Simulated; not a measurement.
# The GaP/InP superlattice along [001]: levels across the interface, part 2 of 2

Wanted: how the levels line up in the GaP/InP superlattice along [001]. Spin–orbit coupling is left out of the bands throughout.

DFT, LDA, plane-wave PAW, scalar-relativistic; PAW set soft_1.

So far: The structure; Relaxation; Layer-resolved bands, DOS and potential.

## Step 3: Layer-resolved bands, DOS and potential (continued)

Shapes are the site's partial DOS without matrix elements, which overweights lines from ligand s bands. Table of intensity by emission energy less the core level's binding energy, zero at the valence-band maximum; read off at these points; 7 of 10 lines; values in % of the unpolarised maximum:

```csv
emission energy less the core level's binding energy (eV),Ga K-beta valence,"Ga K-beta valence, E along x","Ga K-beta valence, E along y","Ga K-beta valence, E along z",Ga L3-N1,P K-beta,"P K-beta, E along x"
-16.0,4.73,4.86,4.86,4.46,2.49,0.997,0.984
-15.0,6.73,6.93,6.94,6.33,3.93,2.16,2.12
-14.0,9.40,9.69,9.70,8.80,6.33,2.43,2.39
-13.0,14.9,15.4,15.4,13.9,13.4,1.62,1.61
-12.0,25.9,26.8,26.8,24.2,28.8,2.13,2.12
-11.0,39.6,40.8,40.8,37.1,39.3,3.33,3.31
-10.3,44.2,45.5,45.5,41.4,36.5,3.83,3.80
-10.0,43.2,44.5,44.5,40.6,31.8,3.78,3.75
-9.0,30.5,31.2,31.2,29.1,18.3,3.47,3.46
-8.0,22.9,23.3,23.3,22.2,24.1,5.78,5.82
-7.0,27.1,27.3,27.3,26.6,74.6,19.1,19.2
-6.0,34.6,35.2,35.2,33.3,81.5,36.7,35.6
-5.0,44.6,45.6,45.6,42.7,41.8,29.7,29.4
-4.0,73.5,74.5,74.6,71.4,27.7,47.3,47.2
-3.0,98.0,99.4,99.4,95.1,22.9,83.0,82.8
-2.7,99.9,101,101,97.4,20.8,92.6,91.8
-2.6,99.9,101,101,97.5,20.1,95.2,94.4
-2.0,92.3,92.7,92.7,91.5,15.0,100.0,99.7
-1.0,58.5,57.6,57.5,60.4,7.27,71.3,73.4
0.0,27.6,27.1,27.1,28.6,3.17,19.6,21.2
1.0,14.0,13.8,13.8,14.2,1.96,5.22,5.38
```

Recipe: projected DOS times atomic cross section and asymmetry factor (linear light, 10° from the polarisation), occupied states only, Fermi edge at 77 K, a Lorentzian width of 0.1 eV growing by 0.08 eV per eV of binding energy, and a resolution of 0.35 eV. Curves are cut 10 eV under the photon energy, above any shell that the free atom's threshold puts out of reach, or at the lower edge of the window: 11.2 eV at 21.2 eV, 16.8 eV at 150 eV, 16.8 eV at 1486.7 eV and 16.8 eV at 9251.7 eV. Matrix elements of the solid and inelastic losses aren't modelled, nor non-dipole terms, which matter above 3 keV.

How the area divides among the shells (%):

```csv
shell,21.2 eV,150 eV,1486.7 eV,9251.7 eV
Ga 4s,0.2,0.6,1.6,12.0
Ga 4p,15.1,0.3,0.9,1.4
Ga 3d,0.0,85.2,26.0,5.3
P 3s,4.2,3.7,5.3,18.4
P 3p,65.6,8.7,2.2,0.9
In 5s,0.0,0.4,1.3,13.9
In 5p,14.8,0.1,1.0,4.3
In 4d,0.0,1.1,61.7,43.7
```

Cross sections used, in Mb an electron:

```csv
shell,21.2 eV,150 eV,1486.7 eV,9251.7 eV
Ga 4s,0.0091,0.022,5.8e-4,1.2e-5
Ga 4p,0.35,0.0076,2.1e-4,1.3e-6
Ga 3d,-,0.57,0.0015,1.2e-6
P 3s,0.075,0.054,7.5e-4,7.2e-6
P 3p,0.40,0.052,1.6e-4,2.9e-7
In 5s,0.0079,0.016,5.0e-4,1.4e-5
In 5p,0.37,0.0050,2.4e-4,3.4e-6
In 4d,-,0.037,0.0031,8.1e-6
```

Regions along c: GaP middle from 2.6 to 6.6 Å, InP middle from 13.7 to 18.0 Å.

The largest force component on a free atom is 0.006 eV/Å, so the atoms are at rest for these settings too.

## Step 4: An end member: GaP

System of this step: GaP. It takes space group I-4m2 (No. 119, tetragonal). The conventional cell has a = 3.927 Å, b = 3.927 Å, c = 5.338 Å, α = 90.00°, β = 90.00°, γ = 90.00°. Nearest to Ga lie 4 P at 2.37 Å. Nearest to P lie 4 Ga at 2.37 Å. Farther neighbours are not listed.

The pure end member fixes one end of the scale.

The input, input.yaml:

```yaml
crystal:
  lattice:
    - [3.9266523443, 0.0, 0.0]
    - [0.0, 3.9266523443, 0.0]
    - [0.0, 0.0, 5.3376125]
  atoms:
    - { symbol: Ga, position: [0.0, 0.0, 0.0] }
    - { symbol: P, position: [0.5, 0.0, 0.25] }
    - { symbol: Ga, position: [0.5, 0.5, 0.5] }
    - { symbol: P, position: [0.0, 0.5, 0.75] }
kpoints:
  mp_grid: { grid: [8, 8, 6] }
scf:
  occupations: { method: fermi_dirac, width: 0.02 }
  n_extra_bands: 8
hamiltonian:
  xc: lda
  pseudopotentials: { kind: paw, paw: { folder: soft_1 }, xc_functional: pbe }
output:
  forces: true
  stress: true
  write_potential: true
  volumetric_format: []
  dos:
    projected: true
    de: 0.05
    e_range: [-30, 12]
    nscf_kmesh: { grid: [12, 12, 8] }
```

The run is started by

```console
> dft run input.yaml --threads 4 --pin off --max-ram 11264MiB --backend cpu --events-out ev --progress --plain --runs-dir out
```

It took 10 s on 4 threads of Arm Neoverse V1, shared host; peak memory 0.42 GiB.

This step gave:

| Property | Result |
| --- | --- |
| free energy | -8867.4734 eV |
| Fermi energy | 7.303 eV |
| symmetry operations | 16 |
| pressure | -3.987 GPa |
| gap on the k-mesh | 1.100 eV |
| share of occupied states in no projected shell | 0.0022 of the occupied states in the window |

The DOS has structure finer than the step of the table below, so its rows give means over 1 eV, whole bins alone (the curve runs from -16.4 to 5.62 eV). Peaks (eV: height): total -14.8: 83.2; P 3p -6.5: 2.14, -2.5: 2.18, 2.5: 1.03, 4.3: 1.09; Ga 4p -2.5: 0.981, 2.5: 1.09, 4.3: 2.45, 5.3: 1.66; P 3s -14.9: 0.860, -9.7: 1.69, -6.5: 0.243, 2.5: 0.490; Ga 4s -10.5: 0.391, -6.5: 1.94, 2.5: 0.918.

Table of DOS by E, zero at the valence-band maximum; means over each step; values in states/eV/cell:

```csv
E (eV),total,P 3p,Ga 4p,P 3s,Ga 4s,Ga 3d
-15,20.0,0.0537,0.0234,0.0897,0.00546,19.8
-14,0,0,0,0,0,0
-13,0.00356,2.7e-5,1.4e-4,0.00181,0.00156,0
-12,0.523,0.0192,0.0935,0.239,0.162,0.00665
-11,1.31,0.0604,0.315,0.635,0.268,0.0307
-10,2.14,0.0562,0.573,1.23,0.207,0.0635
-9,0.0213,1.0e-4,0.00622,0.0140,3.0e-4,6.8e-4
-8,0,0,0,0,0,0
-7,0.947,0.424,0.0662,0.0329,0.416,0.00203
-6,1.80,0.793,0.192,0.155,0.638,0.00695
-5,0.635,0.288,0.0714,0.0961,0.172,0.00420
-4,1.40,0.800,0.416,0.0673,0.100,0.00618
-3,2.58,1.60,0.785,0.0681,0.111,0.0102
-2,2.91,1.98,0.796,0.0430,0.0665,0.0139
-1,1.61,1.20,0.354,0.0126,0.0190,0.0101
0,0.122,0.101,0.0177,4.4e-4,5.7e-4,9.8e-4
1,0.0529,0.00905,0.0199,0.00846,0.0106,1.1e-4
2,1.95,0.445,0.571,0.286,0.449,0.00329
3,2.52,0.714,0.679,0.280,0.535,0.00375
4,2.78,0.605,1.32,0.192,0.210,0.00258
5,2.77,0.651,1.29,0.0852,0.147,0.00253
```

From the valence-band maximum. Table of planar mean, electrostatic potential by z:

```csv
z (Å),"planar mean, electrostatic potential (eV)"
0.00,2.50
0.15,2.15
0.30,1.21
0.59,-1.49
0.74,-2.82
0.89,-3.74
1.04,-4.27
1.19,-4.63
1.48,-4.63
1.63,-4.27
1.78,-3.74
1.93,-2.82
2.08,-1.49
2.37,1.21
2.52,2.15
2.67,2.50
2.82,2.15
3.11,-0.0668
3.26,-1.49
3.41,-2.82
3.56,-3.74
3.71,-4.27
4.00,-4.77
4.15,-4.63
4.30,-4.27
4.45,-3.74
4.60,-2.82
4.89,-0.0668
5.04,1.21
5.19,2.15
```

The spectra weight each projected shell by its atomic cross section (Dirac–Hartree–Slater) and angular factor, for linear light with the analyser at 0° from the polarisation. Broadening, on top of any smearing of the DOS itself: a Gaussian of 0.1 eV and a Lorentzian of 0.2 eV plus 0.03 times the binding energy (full widths), Fermi edge at 300 K. Curves are cut 10 eV under the photon energy, above any shell that the free atom's threshold puts out of reach, or at the lower edge of the window: 11.2 eV at 21.2 eV, 16.4 eV at 150 eV, 16.4 eV at 1486.7 eV and 16.4 eV at 5950 eV. Dipole terms alone, which is rough above 3 keV; no background, satellites or final-state effects.

Share of each shell in the spectrum's area (%), by photon energy:

```csv
shell,21.2 eV,150 eV,1486.7 eV,5950 eV
Ga 4s,0.4,0.7,5.1,30.8
Ga 4p,30.6,0.3,2.8,5.6
Ga 3d,0.0,92.5,80.7,33.3
P 3s,4.2,2.0,8.2,28.0
P 3p,64.8,4.6,3.3,2.3
```

Cross sections used, in Mb an electron:

```csv
shell,21.2 eV,150 eV,1486.7 eV,5950 eV
Ga 4s,0.0091,0.022,5.8e-4,3.3e-5
Ga 4p,0.35,0.0076,2.1e-4,5.0e-6
Ga 3d,-,0.57,0.0015,7.6e-6
P 3s,0.075,0.054,7.5e-4,2.4e-5
P 3p,0.40,0.052,1.6e-4,1.5e-6
```

## Step 5: An end member: InP

System of this step: InP. The structure is tetragonal, space group I-4m2 (No. 119). The conventional cell has a = 3.927 Å, b = 3.927 Å, c = 6.200 Å, α = 90.00°, β = 90.00°, γ = 90.00°. Nearest to In lie 4 P at 2.50 Å. Nearest to P lie 4 In at 2.50 Å. Farther neighbours are not listed.

input.yaml, the sections that differ from step 4:

```yaml
crystal:
  lattice:
    - [3.9266523443, 0.0, 0.0]
    - [0.0, 3.9266523443, 0.0]
    - [0.0, 0.0, 6.1996625]
  atoms:
    - { symbol: In, position: [0.0, 0.0, 0.0] }
    - { symbol: P, position: [0.5, 0.0, 0.25] }
    - { symbol: In, position: [0.5, 0.5, 0.5] }
    - { symbol: P, position: [0.0, 0.5, 0.75] }
# kpoints, scf, hamiltonian, output: as in step 4
```

Run time: 12 s. Hardware: 4 threads; peak memory 0.45 GiB; 47 s of CPU time.

This step gave:

```yaml
free_energy: -12367.0601 eV
fermi_energy: 7.913 eV
pressure: 2.290 GPa
gap_on_the_k_mesh: 0.4801 eV
share_of_occupied_states_in_no_projected_shell: 0.0026 of the occupied states in the window
```

The DOS has structure finer than the step of the table below, so its rows give means over 1 eV, whole bins alone (the curve runs from -16.2 to 4.78 eV). Peaks (eV: height): total -14.4: 73.9; P 3p -14.4: 0.859, -5.9: 2.28, -1.9: 2.37, 4.4: 1.08; In 5p -9.7: 0.790, -2.8: 0.906, 2.1: 1.06, 4.4: 2.17; P 3s -14.6: 1.06, -9.7: 1.69, 2.1: 0.477; In 5s -10.1: 0.361, -5.9: 2.01, 2.3: 0.763.

The DOS by E, zero at the valence-band maximum; means over each step; values in states/eV/cell:

```csv
E (eV),total,P 3p,In 5p,P 3s,In 5s,In 4d
-15,5.67,0.0401,0.0396,0.199,0.0101,5.38
-14,14.3,0.0989,0.00677,0.00273,9.8e-4,14.2
-13,0,0,0,0,0,0
-12,0.230,0.00546,0.0303,0.111,0.0777,0.00441
-11,1.01,0.0387,0.226,0.482,0.220,0.0425
-10,2.41,0.0580,0.607,1.33,0.250,0.151
-9,0.350,0.00266,0.0936,0.219,0.00852,0.0245
-8,0,0,0,0,0,0
-7,0.0520,0.0252,6.6e-4,7.5e-4,0.0246,3.5e-4
-6,2.26,1.05,0.198,0.104,0.879,0.0138
-5,0.933,0.434,0.0912,0.113,0.276,0.0126
-4,1.06,0.582,0.268,0.0746,0.115,0.0124
-3,2.77,1.73,0.797,0.0736,0.121,0.0272
-2,3.05,2.14,0.734,0.0465,0.0716,0.0369
-1,1.72,1.34,0.305,0.0184,0.0246,0.0268
0,0.153,0.132,0.0152,8.7e-4,0.00112,0.00309
1,0.215,0.0286,0.0757,0.0471,0.0494,9.1e-4
2,2.47,0.531,0.782,0.372,0.561,0.00954
3,2.21,0.569,0.669,0.249,0.433,0.00712
4,3.14,0.749,1.43,0.118,0.301,0.00851
```

Simulated valence spectra by photon energy, shown to 13 eV, since a deeper line would dwarf them at some energies; the 100 % can be that line's tail at the edge; this run's widths, added to any smearing of the DOS itself: Gaussian 0.6 eV, Lorentzian 0.05 eV plus 0.05 an eV of depth. The intensity by binding energy, zero at the valence-band maximum; values in % of the maximum within 13 eV:

```csv
binding energy (eV),21.2 eV,100 eV,400 eV,1486.7 eV,9251.7 eV
-1,0.898,1.60,1.16,1.08,1.20
0,6.66,8.22,3.20,2.25,2.61
1,59.6,64.4,19.9,11.9,17.3
2,98.9,99.6,30.9,19.6,35.6
3,84.1,81.4,26.4,18.5,41.4
4,29.9,33.4,12.6,10.4,27.9
5,22.0,32.4,13.4,12.5,44.7
6,40.6,57.6,22.6,21.6,96.5
7,4.92,9.82,6.36,6.31,14.6
8,2.19,7.59,6.81,6.97,9.86
9,7.53,22.2,16.4,17.5,31.7
10,23.7,62.7,41.2,45.4,99.8
11,10.4,39.9,31.9,34.4,65.5
12,-,33.5,38.5,39.4,42.6
```

Maxima picked by a test of local sharpness, so broad peaks and shoulders can be missing; peaks within 0.45 eV of a curve's cut are left out. Valence peaks, by row:

```csv
photon energy (eV),binding energy (eV),height (% of the maximum within 13 eV),main shell,its share (%)
21.2,9.947,23.87,In 5p,63.45
21.2,5.847,42.41,P 3p,81.55
21.2,2.147,100,P 3p,74.43
100,14.45,727,In 4d,98.67
100,9.947,62.97,P 3s,68.83
100,5.847,60.18,P 3p,70.47
100,2.097,100,P 3p,91.48
400,14.45,1000,In 4d,99.65
400,9.997,41.29,In 4d,46.51
400,5.847,23.45,P 3p,45.08
400,2.147,31.14,P 3p,73.05
1487,14.45,998.6,In 4d,99.67
1487,9.997,45.49,P 3s,44.84
1487,5.847,22.38,In 5s,47.9
1487,2.297,20.14,P 3p,42.13
9252,14.45,698.2,In 4d,98.71
9252,9.997,100,P 3s,53.9
9252,5.897,99.95,In 5s,84.34
9252,2.897,41.44,In 5p,44.86
```

From the valence-band maximum. Planar mean, electrostatic potential against z:

z (Å), planar mean, electrostatic potential (eV) and a bar from the least value:
```
     0.00      -5.50 
     0.14      -5.37 #
     0.28      -4.98 #####
     0.55      -3.64 ###################
     0.69      -2.90 ##########################
     0.83      -2.49 ##############################
     0.96      -2.67 ############################
     1.10      -3.29 ######################
     1.38      -4.39 ###########
     1.52      -4.58 #########
     1.65      -4.52 ##########
     1.79      -4.20 #############
     1.93      -3.64 ###################
     2.07      -2.95 #########################
     2.34      -2.63 #############################
     2.48      -3.25 ######################
     2.62      -4.02 ###############
     2.76      -4.71 ########
     2.89      -5.20 ###
     3.17      -5.46 
     3.31      -5.20 ###
     3.44      -4.71 ########
     3.58      -4.02 ###############
     3.72      -3.25 ######################
     4.00      -2.51 ##############################
     4.13      -2.95 #########################
     4.27      -3.64 ###################
     4.41      -4.20 #############
     4.55      -4.52 ##########
     4.68      -4.58 #########
     4.96      -3.95 ###############
     5.10      -3.29 ######################
     5.24      -2.67 ############################
     5.37      -2.49 ##############################
     5.51      -2.90 ##########################
     5.79      -4.38 ###########
     5.92      -4.98 #####
     6.06      -5.37 #
```

Recipe: projected DOS times atomic cross section and asymmetry factor (unpolarised light, 60° from the beam), occupied states only, Fermi edge at 300 K, a Lorentzian width of 0.05 eV growing by 0.05 eV per eV of binding energy, and a resolution of 0.6 eV. Curves are cut 10 eV under the photon energy, above any shell that the free atom's threshold puts out of reach, or at the lower edge of the window: 11.2 eV at 21.2 eV, 16.2 eV at 100 eV, 16.2 eV at 400 eV, 16.2 eV at 1486.7 eV and 16.2 eV at 9251.7 eV. Matrix elements of the solid and inelastic losses aren't modelled, nor non-dipole terms, which matter above 3 keV.

How the area divides among the shells (%):

```csv
shell,21.2 eV,100 eV,400 eV,1486.7 eV,9251.7 eV
In 5s,0.3,1.5,0.9,1.6,13.9
In 5p,27.8,0.6,0.6,1.3,5.2
In 4d,0.0,70.4,90.9,92.1,70.5
P 3s,4.1,7.2,2.9,3.2,9.4
P 3p,67.8,20.3,4.7,1.8,0.9
```

Cross sections used, in Mb an electron:

```csv
shell,21.2 eV,100 eV,400 eV,1486.7 eV,9251.7 eV
In 5s,0.0079,0.026,0.0043,5.0e-4,1.4e-5
In 5p,0.37,0.0074,0.0019,2.4e-4,3.4e-6
In 4d,-,0.13,0.049,0.0031,8.1e-6
P 3s,0.075,0.097,0.010,7.5e-4,7.2e-6
P 3p,0.40,0.10,0.0063,1.6e-4,2.9e-7
```

## Step 6: What came out

No offset is given: the bulk runs kept a spacing along [001] that differs by 1.8 % from that of the relaxed layers, so they aren't the layers' strain state. A full set of core levels wasn't obtained in this session. At 21.2 eV the valence spectrum has its highest listed peaks within 10.8 eV at 2.4 eV (P 3p) and 5.9 eV (P 3p). At 1486.7 eV the valence spectrum has its highest listed peak within 13 eV at 10.2 eV (mixed, P 3s leading), and the deeper In 4d line at 14.4 eV is higher still (without the spin–orbit splitting that a measurement shows). The shell named is the one with most of the intensity, cross sections included, not always the one with most states there. In the main run, from 1486.7 eV towards hard X-rays the P 3s share grows by 13 points, as its cross section falls more slowly with photon energy than those of the shells it gains on. Semilocal functionals put filled localised shells such as Ga 3d too near the top of the filled states. Spin–orbit coupling is left out, which matters for the heavy atoms here.

[Logs are printed without paths, hosts, clocks, repeated set-up lines and the standing remarks that a program may print on its own settings, such as how far it seeks lower states.]

[Hosts, paths, dates, database ids (printed as entryN), source tags and the programs' standing remarks are cut or masked in the printed files.]

[Maps of the electrostatic potential energy from the program leave out the sawtooth potential of an applied field or a dipole correction, so their vacuum need not be flat; work functions include it.]
